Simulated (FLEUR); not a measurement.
# DyB2C2: parallel and opposed starts, part 2 of 3

Aim: find out whether DyB2C2 carries moments, and which collinear order costs least.

FLEUR MaX-R8.1; PBE with U = 6 eV on Dy f; all-electron FLAPW, Dirac cores, scalar-relativistic bands.

So far. Step 2 (Order 1, typed as ferro ++): After 31 cycles the largest moment stands at 5.07 μB.

## (3) Run 2 (antiferro +-)

Another pattern of signs weighs the neighbour shells otherwise.

File inp.xml:

```
<?xml version="1.0" encoding="UTF-8" standalone="no"?>
<fleurInput fleurInputVersion="0.39">
   <comment>
      DyB2C2
   </comment>
   <calculationSetup>
      <cutoffs Kmax="4.29" Gmax="12.9" GmaxXC="12.9" numbands="0"/>
      <scfLoop itmax="120" minDistance="0.0001" maxIterBroyd="15" imix="Anderson" alpha="0.05" precondParam="0.0" spinf="2.0" sdNocoIR="T"/>
      <coreElectrons ctail="T" frcor="F" kcrel="0" coretail_lmax="0"/>
      <xcFunctional name="pbe" relativisticCorrections="F"/>
      <magnetism jspins="2"/>
      <soc l_soc="F" theta="0.0" phi="0.0" spav="F"/>
      <expertModes spex="0" secvar="F"/>
      <geometryOptimization l_f="F" forcealpha="1.0" forcemix="BFGS" epsdisp="0.00001" epsforce="0.00001"/>
      <ldaU l_linMix="F" mixParam="0.05" spinf="1.0"/>
   </calculationSetup>
   <cell>
      <bzIntegration valenceElectrons="68.0" mode="hist" fermiSmearingEnergy="0.0055124">
         <kPointListSelection listName="default-1"/>
         <xi:include xmlns:xi="http://www.w3.org/2001/XInclude" href="kpts.xml"> </xi:include>
      </bzIntegration>
      <xi:include xmlns:xi="http://www.w3.org/2001/XInclude" href="sym.xml"> </xi:include>
      <bulkLattice scale="1.0">
         <bravaisMatrix>
            <row-1>   10.0949169576131990     0.0000000000000000     0.0000000000000000</row-1>
            <row-2>    0.0000000000000000    10.0949169576131990     0.0000000000000000</row-2>
            <row-3>    0.0000000000000000     0.0000000000000000     6.6934099333331991</row-3>
         </bravaisMatrix>
      </bulkLattice>
   </cell>
   <atomSpecies>
      <species name="Dysprosium5.002" element="Dy" atomicNumber="66">
         <mtSphere radius="2.8" gridPoints="925" logIncrement="0.014"/>
         <atomicCutoffs lmax="10" lnonsphr="8"/>
         <electronConfig flipSpins="F">
            <coreConfig>(1s1/2) (2s1/2) (2p1/2) (2p3/2) (3s1/2) (3p1/2) (3p3/2) (4s1/2) (3d3/2) (3d5/2) (4p1/2) (4p3/2) (4d3/2) (4d5/2)</coreConfig>
            <valenceConfig>(5s1/2) (5p1/2) (5p3/2) (6s1/2) (4f5/2) (4f7/2)</valenceConfig>
            <stateOccupation state="(4f5/2)" spinUp="3.0" spinDown="1.2857142857143"/>
            <stateOccupation state="(4f7/2)" spinUp="4.0" spinDown="1.7142857142857"/>
         </electronConfig>
         <energyParameters s="6" p="6" d="5" f="4"/>
         <ldaU l="3" U="6.0" J="0.0" l_amf="F"/>
         <lo type="SCLO" l="0" n="5" eDeriv="0"/>
         <lo type="SCLO" l="1" n="5" eDeriv="0"/>
      </species>
      <species name="Dysprosium-5.002" element="Dy" atomicNumber="66">
         <mtSphere radius="2.8" gridPoints="925" logIncrement="0.014"/>
         <atomicCutoffs lmax="10" lnonsphr="8"/>
         <electronConfig flipSpins="F">
            <coreConfig>(1s1/2) (2s1/2) (2p1/2) (2p3/2) (3s1/2) (3p1/2) (3p3/2) (4s1/2) (3d3/2) (3d5/2) (4p1/2) (4p3/2) (4d3/2) (4d5/2)</coreConfig>
            <valenceConfig>(5s1/2) (5p1/2) (5p3/2) (6s1/2) (4f5/2) (4f7/2)</valenceConfig>
            <stateOccupation state="(4f5/2)" spinUp="1.2857142857143" spinDown="3.0"/>
            <stateOccupation state="(4f7/2)" spinUp="1.7142857142857" spinDown="4.0"/>
         </electronConfig>
         <energyParameters s="6" p="6" d="5" f="4"/>
         <ldaU l="3" U="6.0" J="0.0" l_amf="F"/>
         <lo type="SCLO" l="0" n="5" eDeriv="0"/>
         <lo type="SCLO" l="1" n="5" eDeriv="0"/>
      </species>
      <species name="Boron (B)" element="B" atomicNumber="5">
         <mtSphere radius="1.4" gridPoints="463" logIncrement="0.022"/>
         <atomicCutoffs lmax="6" lnonsphr="4"/>
         <electronConfig flipSpins="F">
            <coreConfig>(1s1/2)</coreConfig>
            <valenceConfig>(2s1/2) (2p1/2) (2p3/2)</valenceConfig>
            <stateOccupation state="(2p1/2)" spinUp="0.166667" spinDown="0.166667"/>
            <stateOccupation state="(2p3/2)" spinUp="0.333333" spinDown="0.333333"/>
         </electronConfig>
         <energyParameters s="2" p="2" d="3" f="4"/>
      </species>
      <species name="Carbon (C)" element="C" atomicNumber="6">
         <mtSphere radius="1.4" gridPoints="463" logIncrement="0.022"/>
         <atomicCutoffs lmax="6" lnonsphr="4"/>
         <electronConfig flipSpins="F">
            <coreConfig>(1s1/2)</coreConfig>
            <valenceConfig>(2s1/2) (2p1/2) (2p3/2)</valenceConfig>
            <stateOccupation state="(2p1/2)" spinUp="0.333333" spinDown="0.333333"/>
            <stateOccupation state="(2p3/2)" spinUp="0.666667" spinDown="0.666667"/>
         </electronConfig>
         <energyParameters s="2" p="2" d="3" f="4"/>
      </species>
   </atomSpecies>
   <atomGroups>
      <atomGroup species="Dysprosium5.002">
         <relPos label="                   1">.0000000000 .0000000000 .0000000000</relPos>
         <force calculate="T" relaxXYZ="TTT"/>
      </atomGroup>
      <atomGroup species="Dysprosium-5.002">
         <relPos label="                   2">1.000/2.000 1.000/2.000 .0000000000</relPos>
         <force calculate="T" relaxXYZ="TTT"/>
      </atomGroup>
      <atomGroup species="Boron (B)">
         <relPos label="                   3">.3640000000 -.1360000000 1.000/2.000</relPos>
         <relPos label="                   4">.1360000000 .3640000000 1.000/2.000</relPos>
         <relPos label="                   5">-.3640000000 .1360000000 1.000/2.000</relPos>
         <relPos label="                   6">-.1360000000 -.3640000000 1.000/2.000</relPos>
         <force calculate="T" relaxXYZ="TTT"/>
      </atomGroup>
      <atomGroup species="Carbon (C)">
         <relPos label="                   7">.1630000000 -.3370000000 1.000/2.000</relPos>
         <relPos label="                   8">.3370000000 .1630000000 1.000/2.000</relPos>
         <relPos label="                   9">-.1630000000 .3370000000 1.000/2.000</relPos>
         <relPos label="                  10">-.3370000000 -.1630000000 1.000/2.000</relPos>
         <force calculate="T" relaxXYZ="TTT"/>
      </atomGroup>
   </atomGroups>
   <output dos="F" band="F" slice="F">
      <bandDOS minEnergy="-.5*Htr" maxEnergy="0.5*Htr" sigma="0.015" storeEVData="T"/>
      <plotting iplot="0" polar="F">
         <plot TwoD="T" vec1="  1.0  0.0  0.0" vec2="  0.0  1.0  0.0" vec3="  0.0  0.0  1.0" zero="  0.0  0.0  0.0" file="plot"/>
      </plotting>
      <moessbauerParams electricFieldGradient="F" isomerShift="F" coreHyperfine="F" valenceHyperfine="F"/>
   </output>
</fleurInput>
```

File crystal.txt:

```
DyB2C2
&input film=F cartesian=F /
5.34200000000  0.00000000000  0.00000000000
0.00000000000  5.34200000000  0.00000000000
0.00000000000  0.00000000000  3.54200000000
1.8897261246
1.0 1.0 1.0

10
66 0.00000000000  0.00000000000  0.00000000000 : 5.002
66 0.50000000000  0.50000000000  0.00000000000 : -5.002
5 0.36400000000  0.86400000000  0.50000000000
5 0.13600000000  0.36400000000  0.50000000000
5 0.63600000000  0.13600000000  0.50000000000
5 0.86400000000  0.63600000000  0.50000000000
6 0.16300000000  0.66300000000  0.50000000000
6 0.33700000000  0.16300000000  0.50000000000
6 0.83700000000  0.33700000000  0.50000000000
6 0.66300000000  0.83700000000  0.50000000000

&kpt div1=6 div2=6 div3=10 gamma=T /
```

Launch:

```sh
$ OMP_NUM_THREADS=1 inpgen -f crystal.txt > inpgen.log  # inp.xml is then edited as shown
$ OMP_NUM_THREADS=1 mpirun -n 4 fleur_MPI > fleur.log
```

What it wrote:

```text
[banner, memory and clock lines left out]
Welcome to FLEUR        (www.flapw.de)
      MaX-Release 8.1          (www.max-centre.eu)

 ========== k-point set info ==========
 Selected k-point list: default-1
 k-point list type: mesh
 0 x 0 x 0
 Number of k points: 68

 ------------Calculation Setup---------------------------
 Number of PE/node        :            4
 Number of OMP-threads    :            1
 k-points in parallel     :            4
 pe's per k-point         :            1
 No of k-point loops      :           17
 Eigenvalue solver        :       lapack
 Number of basis functions:          989
 Approximate size of matrices (H+S) per k-point:         0.015 GB
Nuclear radius smaller than smallest radial mesh point for atom type 3 -- skipping its core isomer shift
 Iteration:     1   Distance:      74.89776113 me/bohr^3
Nuclear radius smaller than smallest radial mesh point for atom type 3 -- skipping its core isomer shift
 Iteration:     2   Distance:      40.92086701 me/bohr^3
Nuclear radius smaller than smallest radial mesh point for atom type 3 -- skipping its core isomer shift
 Iteration:     3   Distance:      39.11553137 me/bohr^3
Nuclear radius smaller than smallest radial mesh point for atom type 3 -- skipping its core isomer shift
 Iteration:     4   Distance:      32.77917701 me/bohr^3
Nuclear radius smaller than smallest radial mesh point for atom type 3 -- skipping its core isomer shift
 Iteration:     5   Distance:      23.90849438 me/bohr^3
Nuclear radius smaller than smallest radial mesh point for atom type 3 -- skipping its core isomer shift
 Iteration:     6   Distance:      53.95745759 me/bohr^3
Nuclear radius smaller than smallest radial mesh point for atom type 3 -- skipping its core isomer shift
 Iteration:     7   Distance:      15.44325811 me/bohr^3
Nuclear radius smaller than smallest radial mesh point for atom type 3 -- skipping its core isomer shift
 Iteration:     8   Distance:      11.26477252 me/bohr^3
Nuclear radius smaller than smallest radial mesh point for atom type 3 -- skipping its core isomer shift
 Iteration:     9   Distance:       7.59259556 me/bohr^3
Nuclear radius smaller than smallest radial mesh point for atom type 3 -- skipping its core isomer shift
 Iteration:    10   Distance:       4.59337129 me/bohr^3
Nuclear radius smaller than smallest radial mesh point for atom type 3 -- skipping its core isomer shift
[... 11 iterations left out ...]
 Iteration:    22   Distance:       0.04290448 me/bohr^3
Nuclear radius smaller than smallest radial mesh point for atom type 3 -- skipping its core isomer shift
 Iteration:    23   Distance:       0.01995711 me/bohr^3
Nuclear radius smaller than smallest radial mesh point for atom type 3 -- skipping its core isomer shift
 Iteration:    24   Distance:       0.00899887 me/bohr^3
Nuclear radius smaller than smallest radial mesh point for atom type 3 -- skipping its core isomer shift
 Iteration:    25   Distance:       0.00197261 me/bohr^3
Nuclear radius smaller than smallest radial mesh point for atom type 3 -- skipping its core isomer shift
 Iteration:    26   Distance:       0.00209597 me/bohr^3
Nuclear radius smaller than smallest radial mesh point for atom type 3 -- skipping its core isomer shift
 Iteration:    27   Distance:       0.00115154 me/bohr^3
Nuclear radius smaller than smallest radial mesh point for atom type 3 -- skipping its core isomer shift
 Iteration:    28   Distance:       0.00018222 me/bohr^3
Nuclear radius smaller than smallest radial mesh point for atom type 3 -- skipping its core isomer shift
 Iteration:    29   Distance:       0.00012096 me/bohr^3
Nuclear radius smaller than smallest radial mesh point for atom type 3 -- skipping its core isomer shift
 Iteration:    30   Distance:       0.00011571 me/bohr^3
Nuclear radius smaller than smallest radial mesh point for atom type 3 -- skipping its core isomer shift
 Iteration:    31   Distance:       0.00006145 me/bohr^3

 ********************************************************************
 Run finished successfully
 Stop message:
   all done
 ********************************************************************

--- out.xml (last complete iteration) ---
<iteration numberForCurrentRun="   31" overallNumber="   31">
         [... left out ...]
         <bandgap value="0.0000799560" units="eV"/>
         <sumValenceSingleParticleEnergies value="-2.2546162925" units="Htr"/>
         <FermiEnergy value="0.4247010800" units="Htr"/>
         <valenceDensity>
            <mtCharges spin="1">
               <mtCharge atomType="1" total="11.6979666" s="1.0838121" p="3.0444219" d="0.5460445" f="7.0121511"/>
               <mtCharge atomType="2" total="6.6084555" s="1.0763850" p="3.0284769" d="0.4354475" f="2.0563978"/>
               <mtCharge atomType="3" total="0.5946026" s="0.1913713" p="0.3855406" d="0.0158909" f="0.0015102"/>
               <mtCharge atomType="4" total="1.1102513" s="0.3616514" p="0.7400749" d="0.0075387" f="0.0008527"/>
            </mtCharges>
            <mtCharges spin="2">
               <mtCharge atomType="1" total="6.6084573" s="1.0763851" p="3.0284770" d="0.4354485" f="2.0563984"/>
               <mtCharge atomType="2" total="11.6979649" s="1.0838120" p="3.0444218" d="0.5460430" f="7.0121510"/>
               <mtCharge atomType="3" total="0.5946026" s="0.1913713" p="0.3855406" d="0.0158909" f="0.0015102"/>
               <mtCharge atomType="4" total="1.1102513" s="0.3616514" p="0.7400749" d="0.0075387" f="0.0008527"/>
            </mtCharges>
            <spinDependentCharge spin="1" total="34.0000000" interstitial="8.8741624" mtSpheres="25.1258376"/>
            <spinDependentCharge spin="2" total="34.0000000" interstitial="8.8741623" mtSpheres="25.1258377"/>
            <totalCharge value="68.0000000000"/>
         </valenceDensity>
         [... left out ...]
         <magneticMomentsInMTSpheres units="muBohr">
            <globalMagMoment atomType="1" vec="0.00000   0.00000   5.08951"/>
            <localMagMoment atomType="1" vec="0.00000   0.00000   5.08951"/>
            <globalMagMoment atomType="2" vec="0.00000   0.00000  -5.08951"/>
            <localMagMoment atomType="2" vec="0.00000   0.00000  -5.08951"/>
            <globalMagMoment atomType="3" vec="0.00000   0.00000   0.00000"/>
            <localMagMoment atomType="3" vec="0.00000   0.00000   0.00000"/>
            <globalMagMoment atomType="4" vec="0.00000   0.00000   0.00000"/>
            <localMagMoment atomType="4" vec="0.00000   0.00000   0.00000"/>
         </magneticMomentsInMTSpheres>
         [... left out ...]
         <totalEnergy value="   -24588.6768021873" units="Htr">
            <sumOfEigenvalues value="   -15062.0171097798">
               <coreElectrons value="-15059.7624934872"/>
               <valenceElectrons value="-2.2546162925"/>
            </sumOfEigenvalues>
            <densityCoulombPotentialIntegral value="-41269.4100937165"/>
            <densityEffectivePotentialIntegral value="-42010.1778652213"/>
            <chargeDenXCDenIntegral value="-567.2657094306"/>
            <FockExchangeEnergyValence value="0.0000000000"/>
            <FockExchangeEnergyCore value="0.0000000000"/>
         [... left out ...]
            <dftUCorrection value="-1.9926096995"/>
            <tkbTimesEntropy value="0.0045425384"/>
            <freeEnergy value="-24588.6813447257"/>
            <extrapolationTo0K value="-24588.6790734565"/>
         </totalEnergy>
         [... left out ...]
         <ldaUDensityMatrixConvergence>
            <distance spin="1" distance="0.000001"/>
            <distance spin="2" distance="0.000001"/>
         </ldaUDensityMatrixConvergence>
         <densityConvergence units="me/bohr^3">
            <chargeDensity spin="1" distance="0.0000310479"/>
            <chargeDensity spin="2" distance="0.0000331637"/>
            <overallChargeDensity distance="0.0000614542"/>
            <spinDensity distance="0.0000187344"/>
         </densityConvergence>
      </iteration>
```

Wall time 3.5 min (4 MPI ranks of AMD EPYC 9R45, shared host); peak memory 0.58 GiB.

Spin moment in the muffin-tin sphere by atom:

```
atom  spin moment in the muffin-tin sphere (μB)
 Dy1                                       5.09
 Dy2                                      -5.09
  B3                                       0.00
  B4                                       0.00
  B5                                       0.00
  B6                                       0.00
  C7                                       0.00
  C8                                       0.00
  C9                                       0.00
 C10                                       0.00
```

Read from the output:

- free energy: -669092.1054 eV
- program's band gap on this mesh (in a metal only a level spacing): 8.00e-5 eV
- magnetization: 0 μB
- final state: antiferromagnetic

It lies 6.22 meV a seeded atom under the first start, and its largest moment is 5.09 μB against 5.07 μB.

## (4) The states side by side

Free energies are divided by the number of seeded atoms.

Orders:

```
       start        final state  typed order kept  energy over the lowest (meV a seeded atom)  largest sphere moment (μB)  net moment (μB a primitive cell)  mesh matched  CPU time (s)
    ferro ++      ferromagnetic               yes                                       6.222                       5.069                             10.22           yes           694
antiferro +-  antiferromagnetic               yes                                           0                        5.09                                 0           yes         837.6
```

(Continued in part 3 of 3.)

[Logs and program files are shortened in this print: banners, set-up blocks, solver, clock and traceback lines can be left out without a mark of their own.]

[Logs are printed without paths, hosts, clocks, repeated set-up lines and the standing remarks that a program may print on its own settings, such as how far it seeks lower states.]

[Hosts, paths, dates, database ids (printed as entryN), source tags and the programs' standing remarks are cut or masked in the printed files.]

[Where a cell is said to come from a database of computed structures, the database is the Materials Project.]
